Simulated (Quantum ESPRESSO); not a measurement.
**Collinear magnetic orders of Mn2As with Quantum ESPRESSO**

Wanted: the moments of Mn2As and the energy of each order that was tried.

Method: PBE; plane waves with GBRV 1.5 PBE potentials, no spin-orbit coupling, in Quantum ESPRESSO 7.5.

Most raw output is cut from this account.

## (1) The structure

It takes space group P4/nmm (No. 129, tetragonal). The conventional cell has a = 3.769 Å, b = 3.769 Å, c = 6.278 Å, α = 90.00°, β = 90.00°, γ = 90.00°. Mn has 4 As at 2.51 Å and 8 Mn at 2.67 to 2.80 Å nearest. Nearest to Mn lie 5 As at 2.54 to 2.70 Å and 4 Mn at 2.80 Å. As has 9 Mn at 2.51 to 2.70 Å nearest. Farther neighbours are not listed.

The cell comes from the Crystallography Open Database.

## (2) Start 1: ferro ++++

The signs are those of the starting moments on the seeded atoms, the atoms that are given a moment.

pw.in reads:

```
&CONTROL
  calculation = 'scf'
  prefix = 'pwscf'
  outdir = './tmp'
  pseudo_dir = './pseudo'
  disk_io = 'nowf'
/
&SYSTEM
  ibrav = 0
  celldm(1) = 8
  nat = 6
  ntyp = 2
  ecutwfc = 40
  ecutrho = 280
  nbnd = 53
  occupations = 'smearing'
  smearing = 'fd'
  degauss = 0.00367493
  nspin = 2
  starting_magnetization(1) = 0.2333
  starting_magnetization(2) = 0
/
&ELECTRONS
  conv_thr = 1.2d-08
  electron_maxstep = 150
  mixing_beta = 0.3
/
ATOMIC_SPECIES
Mn     54.9380 mn_pbe_v1.5.uspp.F.UPF
As     74.9216 as_pbe_v1.uspp.F.UPF
CELL_PARAMETERS alat
   0.8902972204643    0.0000000000000    0.0000000000000
   0.0000000000000    0.8902972204643    0.0000000000000
   0.0000000000000    0.0000000000000    1.4829625763001
ATOMIC_POSITIONS crystal
Mn      0.0000000000    0.0000000000    0.0000000000
Mn      0.5000000000    0.5000000000    0.0000000000
Mn      0.5000000000    0.0000000000    0.6700000000
Mn      0.0000000000    0.5000000000    0.3300000000
As      0.5000000000    0.0000000000    0.2650000000
As      0.0000000000    0.5000000000    0.7350000000
K_POINTS automatic
8 8 8 0 0 0
```

On the command line:

```console
$ OMP_NUM_THREADS=1 mpirun -n 4 pw.x -nk 4 -in pw.in > pw.out
```

The job ended after 2 min (4 MPI ranks of Arm Neoverse V2, shared host; peak memory 0.76 GiB).

Spin moment in the atom's sphere by atom:

| atom | spin moment in the atom's sphere (μB) |
| --- | --- |
| Mn1 | 2.00 |
| Mn2 | 2.00 |
| Mn3 | 3.24 |
| Mn4 | 3.24 |
| As5 | -0.11 |
| As6 | -0.11 |

This step gave:

| Quantity | Value |
| --- | --- |
| smearing term TS | 0.03713 eV |
| magnetization | 10.56 μB |
| absolute magnetization | 11.35 μB |
| final state | ferromagnetic |

## (3) Run 2 (antiferro +−+−)

pw.in reads:

```
&CONTROL
  calculation = 'scf'
  prefix = 'pwscf'
  outdir = './tmp'
  pseudo_dir = './pseudo'
  disk_io = 'nowf'
/
&SYSTEM
  ibrav = 0
  celldm(1) = 8
  nat = 6
  ntyp = 3
  ecutwfc = 40
  ecutrho = 280
  nbnd = 46
  occupations = 'smearing'
  smearing = 'fd'
  degauss = 0.00367493
  nspin = 2
  starting_magnetization(1) = 0.2333
  starting_magnetization(2) = -0.2333
  starting_magnetization(3) = 0
/
&ELECTRONS
  conv_thr = 1.2d-08
  electron_maxstep = 150
  mixing_beta = 0.3
/
ATOMIC_SPECIES
Mn1    54.9380 mn_pbe_v1.5.uspp.F.UPF
Mn2    54.9380 mn_pbe_v1.5.uspp.F.UPF
As     74.9216 as_pbe_v1.uspp.F.UPF
CELL_PARAMETERS alat
   0.8902972204643    0.0000000000000    0.0000000000000
   0.0000000000000    0.8902972204643    0.0000000000000
   0.0000000000000    0.0000000000000    1.4829625763001
ATOMIC_POSITIONS crystal
Mn1     0.0000000000    0.0000000000    0.0000000000
Mn2     0.5000000000    0.5000000000    0.0000000000
Mn1     0.5000000000    0.0000000000    0.6700000000
Mn2     0.0000000000    0.5000000000    0.3300000000
As      0.5000000000    0.0000000000    0.2650000000
As      0.0000000000    0.5000000000    0.7350000000
K_POINTS automatic
8 8 8 0 0 0
```

Wall time 3.6 min (4 MPI ranks); peak memory 0.93 GiB.

Spin moment in the atom's sphere by atom:

| atom | spin moment in the atom's sphere (μB) |
| --- | --- |
| Mn1 | 2.30 |
| Mn2 | -2.30 |
| Mn3 | 3.37 |
| Mn4 | -3.37 |
| As5 | -0.01 |
| As6 | 0.01 |

This step gave:

```
smearing term TS       : 0.04404 eV
magnetization          : 0 μB
absolute magnetization : 12.33 μB
final state            : antiferromagnetic
```

## (4) Run 3 (antiferro q=(0,0,1/2) +−−++−−+)

The cell is doubled to 12 atoms to hold this order. The wavevector q is in fractions of the reciprocal vectors of the crystal's primitive cell, as the cells of these inputs are built from it; moments change sign between cells as cos(2π q·R).

pw.in reads:

```
&CONTROL
  calculation = 'scf'
  prefix = 'pwscf'
  outdir = './tmp'
  pseudo_dir = './pseudo'
  disk_io = 'nowf'
/
&SYSTEM
  ibrav = 0
  celldm(1) = 8
  nat = 12
  ntyp = 3
  ecutwfc = 40
  ecutrho = 280
  nbnd = 87
  occupations = 'smearing'
  smearing = 'fd'
  degauss = 0.00367493
  nspin = 2
  starting_magnetization(1) = 0.2333
  starting_magnetization(2) = -0.2333
  starting_magnetization(3) = 0
/
&ELECTRONS
  conv_thr = 2.4d-08
  electron_maxstep = 150
  mixing_beta = 0.3
/
ATOMIC_SPECIES
Mn1    54.9380 mn_pbe_v1.5.uspp.F.UPF
Mn2    54.9380 mn_pbe_v1.5.uspp.F.UPF
As     74.9216 as_pbe_v1.uspp.F.UPF
CELL_PARAMETERS alat
   0.8902972204643    0.0000000000000    0.0000000000000
   0.0000000000000    0.8902972204643    0.0000000000000
   0.0000000000000    0.0000000000000    2.9659251526001
ATOMIC_POSITIONS crystal
Mn1     0.0000000000    0.0000000000    0.0000000000
Mn2     0.0000000000    0.0000000000    0.5000000000
Mn2     0.5000000000    0.5000000000    0.0000000000
Mn1     0.5000000000    0.5000000000    0.5000000000
Mn1     0.5000000000    0.0000000000    0.3350000000
Mn2     0.5000000000    0.0000000000    0.8350000000
Mn2     0.0000000000    0.5000000000    0.1650000000
Mn1     0.0000000000    0.5000000000    0.6650000000
As      0.5000000000    0.0000000000    0.1325000000
As      0.5000000000    0.0000000000    0.6325000000
As      0.0000000000    0.5000000000    0.3675000000
As      0.0000000000    0.5000000000    0.8675000000
K_POINTS automatic
8 8 4 0 0 0
```

Wall time 16 min (4 MPI ranks); peak memory 1.4 GiB.

Spin moment in the atom's sphere by atom:

```
atom  spin moment in the atom's sphere (μB)
 Mn1                                   2.59
 Mn2                                  -2.59
 Mn3                                  -2.10
 Mn4                                   2.10
 Mn5                                   3.38
 Mn6                                  -3.38
 Mn7                                  -3.38
 Mn8                                   3.38
 As9                                  -0.01
As10                                   0.01
As11                                   0.01
As12                                  -0.01
```

This step gave:

| Property | Result |
| --- | --- |
| smearing term TS | 0.08830 eV |
| magnetization | 0 μB |
| absolute magnetization | 24.89 μB |
| final state | antiferromagnetic |

## (5) Run 4, typed as antiferro q=(0,0,1/2) +−+−+−−+

The cell is doubled to 12 atoms to hold this order.

Edit pw.in of step 4 so:

```diff
@@ -39,4 +39,4 @@
 Mn2     0.0000000000    0.0000000000    0.5000000000
-Mn2     0.5000000000    0.5000000000    0.0000000000
-Mn1     0.5000000000    0.5000000000    0.5000000000
+Mn1     0.5000000000    0.5000000000    0.0000000000
+Mn2     0.5000000000    0.5000000000    0.5000000000
 Mn1     0.5000000000    0.0000000000    0.3350000000
```

The job ended after 8.1 min (4 MPI ranks; peak memory 1.4 GiB).

This step gave:

```
smearing term TS       : 0.07367 eV
magnetization          : 0 μB
absolute magnetization : 23.67 μB
final state            : antiferromagnetic
largest moment         : 3.437 μB
```

## (6) Run 5 (antiferro q=(1/2,1/2,1/2) +−+−+−+−)

The cell is doubled to 12 atoms to hold this order.

pw.in reads:

```
&CONTROL
  calculation = 'scf'
  prefix = 'pwscf'
  outdir = './tmp'
  pseudo_dir = './pseudo'
  disk_io = 'nowf'
/
&SYSTEM
  ibrav = 0
  celldm(1) = 8
  nat = 12
  ntyp = 3
  ecutwfc = 40
  ecutrho = 280
  nbnd = 87
  occupations = 'smearing'
  smearing = 'fd'
  degauss = 0.00367493
  nspin = 2
  starting_magnetization(1) = 0.2333
  starting_magnetization(2) = -0.2333
  starting_magnetization(3) = 0
/
&ELECTRONS
  conv_thr = 2.4d-08
  electron_maxstep = 150
  mixing_beta = 0.3
/
ATOMIC_SPECIES
Mn1    54.9380 mn_pbe_v1.5.uspp.F.UPF
Mn2    54.9380 mn_pbe_v1.5.uspp.F.UPF
As     74.9216 as_pbe_v1.uspp.F.UPF
CELL_PARAMETERS alat
   1.7805944409286    0.0000000000000    0.0000000000000
   0.8902972204643    0.8902972204643    0.0000000000000
   0.8902972204643    0.0000000000000    1.4829625763001
ATOMIC_POSITIONS crystal
Mn1     0.0000000000    0.0000000000    0.0000000000
Mn2     0.5000000000    0.0000000000    0.0000000000
Mn1     0.0000000000    0.5000000000    0.0000000000
Mn2     0.5000000000    0.5000000000    0.0000000000
Mn1     0.9150000000    0.0000000000    0.6700000000
Mn2     0.4150000000    0.0000000000    0.6700000000
Mn1     0.5850000000    0.5000000000    0.3300000000
Mn2     0.0850000000    0.5000000000    0.3300000000
As      0.1175000000    0.0000000000    0.2650000000
As      0.6175000000    0.0000000000    0.2650000000
As      0.3825000000    0.5000000000    0.7350000000
As      0.8825000000    0.5000000000    0.7350000000
K_POINTS automatic
4 8 8 0 0 0
```

It took 11 min on 4 MPI ranks; peak memory 1.5 GiB; 45 min of CPU time.

Numbers from this step:

* smearing term TS: 0.08131 eV
* magnetization: 0 μB
* absolute magnetization: 24.99 μB
* final state: antiferromagnetic
* largest moment: 3.414 μB

## (7) Start 6: antiferro q=(0,1/2,1/2) +−+−−++−

The cell is doubled to 12 atoms to hold this order.

pw.in reads:

```
&CONTROL
  calculation = 'scf'
  prefix = 'pwscf'
  outdir = './tmp'
  pseudo_dir = './pseudo'
  disk_io = 'nowf'
/
&SYSTEM
  ibrav = 0
  celldm(1) = 8
  nat = 12
  ntyp = 3
  ecutwfc = 40
  ecutrho = 280
  nbnd = 87
  occupations = 'smearing'
  smearing = 'fd'
  degauss = 0.00367493
  nspin = 2
  starting_magnetization(1) = 0.2333
  starting_magnetization(2) = -0.2333
  starting_magnetization(3) = 0
/
&ELECTRONS
  conv_thr = 2.4d-08
  electron_maxstep = 150
  mixing_beta = 0.3
/
ATOMIC_SPECIES
Mn1    54.9380 mn_pbe_v1.5.uspp.F.UPF
Mn2    54.9380 mn_pbe_v1.5.uspp.F.UPF
As     74.9216 as_pbe_v1.uspp.F.UPF
CELL_PARAMETERS alat
   0.8902972204643    0.0000000000000    0.0000000000000
   0.0000000000000    1.7805944409286    0.0000000000000
   0.0000000000000    0.8902972204643    1.4829625763001
ATOMIC_POSITIONS crystal
Mn1     0.0000000000    0.0000000000    0.0000000000
Mn2     0.0000000000    0.5000000000    0.0000000000
Mn1     0.5000000000    0.2500000000    0.0000000000
Mn2     0.5000000000    0.7500000000    0.0000000000
Mn2     0.5000000000    0.6650000000    0.6700000000
Mn1     0.5000000000    0.1650000000    0.6700000000
Mn1     0.0000000000    0.0850000000    0.3300000000
Mn2     0.0000000000    0.5850000000    0.3300000000
As      0.5000000000    0.8675000000    0.2650000000
As      0.5000000000    0.3675000000    0.2650000000
As      0.0000000000    0.8825000000    0.7350000000
As      0.0000000000    0.3825000000    0.7350000000
K_POINTS automatic
8 4 8 0 0 0
```

Wall time 16 min (4 MPI ranks); peak memory 2 GiB; 63 min of CPU time.

This step gave:

```yaml
smearing_term_ts: 0.08724 eV
magnetization: 0 μB
absolute_magnetization: 25.58 μB
final_state: antiferromagnetic
largest_moment: 3.423 μB
```

## (8) Run 7 (no spin polarisation)

pw.in reads:

```
&CONTROL
  calculation = 'scf'
  prefix = 'pwscf'
  outdir = './tmp'
  pseudo_dir = './pseudo'
  disk_io = 'nowf'
/
&SYSTEM
  ibrav = 0
  celldm(1) = 8
  nat = 6
  ntyp = 2
  ecutwfc = 40
  ecutrho = 280
  nbnd = 46
  occupations = 'smearing'
  smearing = 'fd'
  degauss = 0.00367493
/
&ELECTRONS
  conv_thr = 1.2d-08
  electron_maxstep = 150
  mixing_beta = 0.3
/
ATOMIC_SPECIES
Mn     54.9380 mn_pbe_v1.5.uspp.F.UPF
As     74.9216 as_pbe_v1.uspp.F.UPF
CELL_PARAMETERS alat
   0.8902972204643    0.0000000000000    0.0000000000000
   0.0000000000000    0.8902972204643    0.0000000000000
   0.0000000000000    0.0000000000000    1.4829625763001
ATOMIC_POSITIONS crystal
Mn      0.0000000000    0.0000000000    0.0000000000
Mn      0.5000000000    0.5000000000    0.0000000000
Mn      0.5000000000    0.0000000000    0.6700000000
Mn      0.0000000000    0.5000000000    0.3300000000
As      0.5000000000    0.0000000000    0.2650000000
As      0.0000000000    0.5000000000    0.7350000000
K_POINTS automatic
8 8 8 0 0 0
```

Wall time 51 s (4 MPI ranks); peak memory 0.55 GiB; 3.4 min of CPU time.

Read from the output:

```yaml
smearing_term_ts: 0.08219 eV
final_state: non-magnetic (no spin polarisation)
```

## (9) The states side by side

An order is kept where moments of 0.15 μB or more survive with the typed signs; meshes match where a doubled cell samples the same k points as the first cell.

Orders:

| start | final state | typed order kept | energy over the lowest (meV a seeded atom) | largest site moment (μB) | net moment (μB a cell of the first run) | mesh matched | CPU time (s) |
| --- | --- | --- | --- | --- | --- | --- | --- |
| ferro ++++ | ferromagnetic | yes | 109.9 | 3.244 | 10.56 | yes | 469.6 |
| antiferro +-+- | antiferromagnetic | yes | 87.17 | 3.371 | 0 | yes | 874.6 |
| antiferro q=(0,0,1/2) +--++--+ | antiferromagnetic | yes | 99.11 | 3.381 | 0 | yes | 3895 |
| antiferro q=(0,0,1/2) +-+-+--+ | antiferromagnetic | yes | 0 | 3.437 | 0 | yes | 1952 |
| antiferro q=(1/2,1/2,1/2) +-+-+-+- | antiferromagnetic | yes | 111.5 | 3.414 | 0 | yes | 2687 |
| antiferro q=(0,1/2,1/2) +-+--++- | antiferromagnetic | yes | 116.2 | 3.423 | 0 | yes | 3775 |
| no spin polarisation | non-magnetic | - | 618.4 | 0 | 0 | yes | 201.8 |

## (10) Outcome

```yaml
lowest_state_found: antiferromagnetic (from antiferro q=(0,0,1/2) +-+-+--+)
largest_site_moment: 3.44 μB
next_state_with_moments: antiferromagnetic, 87.2 meV a seeded atom higher
state_without_moments: 618 meV a seeded atom higher
```

**Reading.** Forming the moments gains more than four times the spread of the orders, as local moments do. This is the lowest of 7 collinear or spinless starts, no proof of the ground state.

[Logs and program files are shortened in this print: banners, set-up blocks, solver, clock and traceback lines can be left out without a mark of their own.]

[Logs are printed without paths, hosts, clocks, repeated set-up lines and the standing remarks that a program may print on its own settings, such as how far it seeks lower states.]

[Hosts, paths, dates, database ids (printed as entryN), source tags and the programs' standing remarks are cut or masked in the printed files.]

[Where a cell is said to come from a database of computed structures, the database is the Materials Project.]
